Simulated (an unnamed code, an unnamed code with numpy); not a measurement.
## ThSeO: doping and the phonons

Aim: how do added electrons or holes change the phonons of ThSeO?

Calculated with the unnamed code; DFT LDA, scalar-relativistic, plane waves, PAW.

Report form: the programs' logs are mostly left out.

**1. Starting point**

Symmetry: P4/nmm, No. 129, tetragonal system. The conventional cell has a = 4.038 Å, b = 4.038 Å, c = 7.030 Å, α = 90.00°, β = 90.00°, γ = 90.00°. Th has 4 O at 2.38 Å and 6 Se at 3.15 to 3.87 Å and 4 Th at 3.82 Å nearest. Nearest to Se lie 6 Th at 3.15 to 3.87 Å. Nearest to O lie 4 Th at 2.38 Å. Farther neighbours and most contacts between anions are not listed.

As a file:

```cif
data_structure
_symmetry_space_group_name_H-M 'P 1'
_symmetry_Int_Tables_number 1
_cell_length_a 4.0380
_cell_length_b 4.0380
_cell_length_c 7.0300
_cell_angle_alpha 90.000
_cell_angle_beta 90.000
_cell_angle_gamma 90.000
_cell_volume 114.63
loop_
_atom_site_label
_atom_site_type_symbol
_atom_site_fract_x
_atom_site_fract_y
_atom_site_fract_z
_atom_site_occupancy
Th1 Th 0.00000 0.50000 0.18000 1
Th2 Th 0.50000 0.00000 0.82000 1
Se3 Se 0.00000 0.50000 0.63000 1
Se4 Se 0.50000 0.00000 0.37000 1
O5 O 0.00000 0.00000 0.00000 1
O6 O 0.50000 0.50000 0.00000 1
```

**2. Run at the given cell**

The cell keeps its given size, so that the results do not carry the functional's error in volume. The ions relax in it.

File input.yaml:

```yaml
crystal:
  lattice:
    - [4.038, 0.0, 0.0]
    - [0.0, 4.038, 0.0]
    - [0.0, 0.0, 7.03]
  atoms:
    - { symbol: Th, position: [0.0, 0.5, 0.18] }
    - { symbol: Th, position: [0.5, 0.0, 0.82] }
    - { symbol: Se, position: [0.0, 0.5, 0.63] }
    - { symbol: Se, position: [0.5, 0.0, 0.37] }
    - { symbol: O, position: [0.0, 0.0, 0.0] }
    - { symbol: O, position: [0.5, 0.5, 0.0] }
kpoints:
  mp_grid: { grid: [8, 8, 4] }
hamiltonian:
  xc: lda
scf:
  occupations: { method: gaussian, width: 0.02 }
output:
  forces: true
  stress: true
  eigenvalues: true
  populations: true
relax:
  adjacent_minimum: "off"
  f_tol: 0.001
  max_steps: 60
```

Launch:

```console
dft run input.yaml --threads 4 --pin off --max-ram 9216MiB --backend cpu --events-out ev --progress --plain --runs-dir out
```

Wall time 21 s (4 threads of Intel Xeon Platinum 8223CL at 3.00GHz (Skylake/Cascade Lake), shared host); peak memory 0.62 GiB; 78 s of CPU time.

The steps of the relaxation:

```
step  energy less that of the first step (eV)  largest force component (eV/Å)
   1                                   0.0000                          0.9484
   2                                   0.2628                          2.1604
   3                                  -0.0675                          0.0177
   4                                  -0.0676                          0.0081
   5                                  -0.0676                          0.0049
   6                                  -0.0676                          0.0000
   7                                  -0.0676                          0.0000
```

Relaxation step 2 was tried and not accepted.

The run keeps the 16 symmetry operations that it works with, so distortions that break them were not tested.

The atoms that moved most (Å):

```
atom     dx     dy      dz  length
 Se4  0.000  0.000  -0.060   0.060
 Se3  0.000  0.000   0.060   0.060
 Th2  0.000  0.000  -0.038   0.038
 Th1  0.000  0.000   0.038   0.038
```

The relaxed structure:

```xyz
6
Lattice="4.0380 0.0000 0.0000 0.0000 4.0380 0.0000 0.0000 0.0000 7.0300" Properties=species:S:1:pos:R:3 pbc="T T T"
Th    0.0000    2.0190    1.3029
Th    2.0190    0.0000    5.7271
Se    0.0000    2.0190    4.4886
Se    2.0190    0.0000    2.5414
O     0.0000    0.0000    0.0000
O     2.0190    2.0190    0.0000
```

Numbers from this step:

| Quantity | Value |
| --- | --- |
| free energy | -37634.7475 eV |
| pressure | -5.738 GPa |
| energy per atom | -6272.4579 eV |
| volume per atom | 19.10 Å³/atom |
| VBM k | 0, 0, 0 |
| CBM k | 0, 0, 0 |
| gap on the ground-state mesh | 0.7263 eV |
| direct gap on the ground-state mesh | 0.7263 eV |

The relaxation ends 11 meV an atom lower, with a largest force component of 3.4e-5 eV/Å.

**3. Self-consistent run, charge -0.24 e/cell**

A self-consistent run at this geometry gives its density, potential and energy.

File input.yaml:

```yaml
crystal:
  lattice:
    - [4.038, 0.0, 0.0]
    - [0.0, 4.038, 0.0]
    - [0.0, 0.0, 7.03]
  atoms:
    - { symbol: Th, position: [0.0, 0.5, 0.1853393602] }
    - { symbol: Th, position: [0.5, 0.0, 0.8146606398] }
    - { symbol: Se, position: [0.0, 0.5, 0.6384934243] }
    - { symbol: Se, position: [0.5, 0.0, 0.3615065757] }
    - { symbol: O, position: [0.0, 0.0, 0.0] }
    - { symbol: O, position: [0.5, 0.5, 0.0] }
total_charge: -0.24
kpoints:
  mp_grid: { grid: [8, 8, 6] }
hamiltonian:
  xc: lda
scf:
  occupations: { method: fermi_dirac, width: 0.026 }
  n_extra_bands: 12
output:
  forces: true
  stress: true
  eigenvalues: true
  populations: true
```

It took 6.4 s on 4 threads; peak memory 0.66 GiB; 23 s of CPU time.

Numbers from this step:

```
free energy             : -37631.3162 eV
energy at zero smearing : -37631.3155 eV
smearing term TS        : 0.001267 eV
energy per atom         : -6271.8859 eV
```

Force by atom:

```
atom  x (eV/Å)  y (eV/Å)  z (eV/Å)   size
 Th1     0.000     0.000     0.282  0.282
 Th2     0.000     0.000    -0.282  0.282
 Se3     0.000     0.000     0.059  0.059
 Se4     0.000     0.000    -0.059  0.059
  O5     0.000     0.000     0.000  0.000
  O6     0.000     0.000     0.000  0.000
```

Forces of up to 0.28 eV/Å remain, so this geometry is not at rest at this level.

**4. Phonons, charge -0.24 e/cell**

The force constants come from the linear response of the density to a displacement.

input.yaml, as its differences from that of step 3:

```diff
@@ -21,5 +21,4 @@
 output:
-  forces: true
-  stress: true
   eigenvalues: true
-  populations: true
+phonons:
+  method: dfpt
```

The job ended after 83 s (4 threads; peak memory 2.1 GiB).

Numbers from this step:

```
point group : 4/mmm
```

**5. Ground state, charge -0.06 e/cell**

input.yaml, as its differences from that of step 4:

```diff
@@ -12,3 +12,3 @@
     - { symbol: O, position: [0.5, 0.5, 0.0] }
-total_charge: -0.24
+total_charge: -0.06
 kpoints:
@@ -21,4 +21,5 @@
 output:
+  forces: true
+  stress: true
   eigenvalues: true
-phonons:
-  method: dfpt
+  populations: true
```

The job ended after 5.5 s (4 threads; peak memory 0.66 GiB; 19 s of CPU time).

**6. Phonons, charge -0.06 e/cell**

input.yaml, as its differences from that of step 5:

```diff
@@ -21,5 +21,4 @@
 output:
-  forces: true
-  stress: true
   eigenvalues: true
-  populations: true
+phonons:
+  method: dfpt
```

It took 80 s on 4 threads; peak memory 2.1 GiB; 5 min of CPU time.

**7. Self-consistent run, charge 0 e/cell**

input.yaml, as its differences from that of step 6:

```diff
@@ -12,3 +12,2 @@
     - { symbol: O, position: [0.5, 0.5, 0.0] }
-total_charge: -0.06
 kpoints:
@@ -21,4 +20,5 @@
 output:
+  forces: true
+  stress: true
   eigenvalues: true
-phonons:
-  method: dfpt
+  populations: true
```

It took 5.3 s on 4 threads; peak memory 0.65 GiB.

At this level the gap is 0.73 eV on the k-mesh of the self-consistent run, which can miss the band edges.

**8. Phonons, charge 0 e/cell**

input.yaml, as its differences from that of step 7:

```diff
@@ -20,5 +20,4 @@
 output:
-  forces: true
-  stress: true
   eigenvalues: true
-  populations: true
+phonons:
+  method: dfpt
```

Elapsed: 79 s, on 4 threads; peak memory 2.1 GiB.

**9. Ground state, charge 0.06 e/cell**

input.yaml, as its differences from that of step 8:

```diff
@@ -12,2 +12,3 @@
     - { symbol: O, position: [0.5, 0.5, 0.0] }
+total_charge: 0.06
 kpoints:
@@ -20,4 +21,5 @@
 output:
+  forces: true
+  stress: true
   eigenvalues: true
-phonons:
-  method: dfpt
+  populations: true
```

Wall time 5.8 s (4 threads); peak memory 0.66 GiB.

**10. Phonons, charge 0.06 e/cell**

input.yaml, as its differences from that of step 9:

```diff
@@ -21,5 +21,4 @@
 output:
-  forces: true
-  stress: true
   eigenvalues: true
-  populations: true
+phonons:
+  method: dfpt
```

Elapsed: 83 s, on 4 threads; peak memory 2.1 GiB; 5.1 min of CPU time.

**11. Self-consistent run, charge 0.24 e/cell**

input.yaml, as its differences from that of step 10:

```diff
@@ -12,3 +12,3 @@
     - { symbol: O, position: [0.5, 0.5, 0.0] }
-total_charge: 0.06
+total_charge: 0.24
 kpoints:
@@ -21,4 +21,5 @@
 output:
+  forces: true
+  stress: true
   eigenvalues: true
-phonons:
-  method: dfpt
+  populations: true
```

Run time: 5.9 s. Hardware: 4 threads; peak memory 0.66 GiB.

**12. Phonons, charge 0.24 e/cell**

input.yaml, as its differences from that of step 11:

```diff
@@ -21,5 +21,4 @@
 output:
-  forces: true
-  stress: true
   eigenvalues: true
-  populations: true
+phonons:
+  method: dfpt
```

Elapsed: 84 s, on 4 threads; peak memory 2.1 GiB; 5.2 min of CPU time.

**13. The series**

This step: DFT LDA, scalar-relativistic, plane waves, PAW (unnamed code with numpy post-processing).

At the cell of the ground state; adiabatic phonons, no LO-TO term. Series, by row:

```
cell charge x on a uniform background (positive: holes) (e/cell)  carriers (cm^-3)  pressure change (GPa)  gap between the band sets (eV)  Fermi level - valence top (eV)  largest force component (eV/Å)  highest Γ mode (cm⁻¹)  lowest optical Γ mode (cm⁻¹)  lowest mode off Γ (cm⁻¹)
                                                           -0.24           2.09e21                 -1.426                          0.7697                           1.608                          0.2817                  405.7                          87.7                         -
                                                           -0.06           5.23e20                   -0.4                          0.7365                           1.127                          0.0792                  420.2                          87.9                         -
                                                               0                 0                      0                          0.7263                               -                         1.00e-4                  431.4                          87.9                         -
                                                            0.06           5.23e20                  0.249                          0.7452                         -0.2552                          0.0446                  428.9                          88.1                         -
                                                            0.24           2.09e21                  1.062                           0.798                         -0.3899                          0.1672                  422.7                            88                         -
```

Frequency against cell charge x on a uniform background (positive: holes):

```
cell charge x on a uniform background (positive: holes) (e/cell)  highest Γ mode (cm⁻¹)  lowest optical Γ mode (cm⁻¹)
                                                          -0.240                    406                          87.7
                                                          -0.060                    420                          87.9
                                                           0.000                    431                          87.9
                                                           0.060                    429                          88.1
                                                           0.240                    423                            88
```

**14. Results**

```
cell charge x on a uniform background (positive: holes) (e/cell), first and last : -0.24 and 0.24
pressure change (GPa), first and last                                            : -1.426 and 1.062
gap between the band sets (eV), first and last                                   : 0.7697 and 0.798
Fermi level - valence top (eV), first and last                                   : 1.608 and -0.3899
largest force component (eV/Å), first and last                                   : 0.2817 and 0.1672
highest Γ mode (cm⁻¹), first and last                                            : 405.7 and 422.7
lowest optical Γ mode (cm⁻¹), first and last                                     : 87.7 and 88
```

What this shows: With electrons at 2.1e21 cm⁻³ the highest zone-centre frequency falls by 6.0 %. With holes at 2.1e21 cm⁻³ the highest zone-centre frequency falls by 2.0 %. The highest zone-centre frequency goes from 431 to 423 cm⁻¹ at the last point. Frequencies are ranked by size, not followed by pattern, so where modes cross a single mode can soften far more than these figures show. In the members of the series only the zone centre was solved for the phonons. The ions stay at the places of the neutral crystal. The added charge is neutralised by a uniform background, so no dopant atoms are present, and the pressure of such a cell depends on that convention. Spin–orbit coupling is left out, which can shift and split bands of the heavier elements.

[Launcher and loader lines and one remark on files are left out of these logs.]

[Logs are printed without paths, hosts, clocks, repeated set-up lines and the standing remarks that a program may print on its own settings, such as how far it seeks lower states.]

[Hosts, paths, dates, database ids (printed as entryN), source tags and the programs' standing remarks are cut or masked in the printed files.]
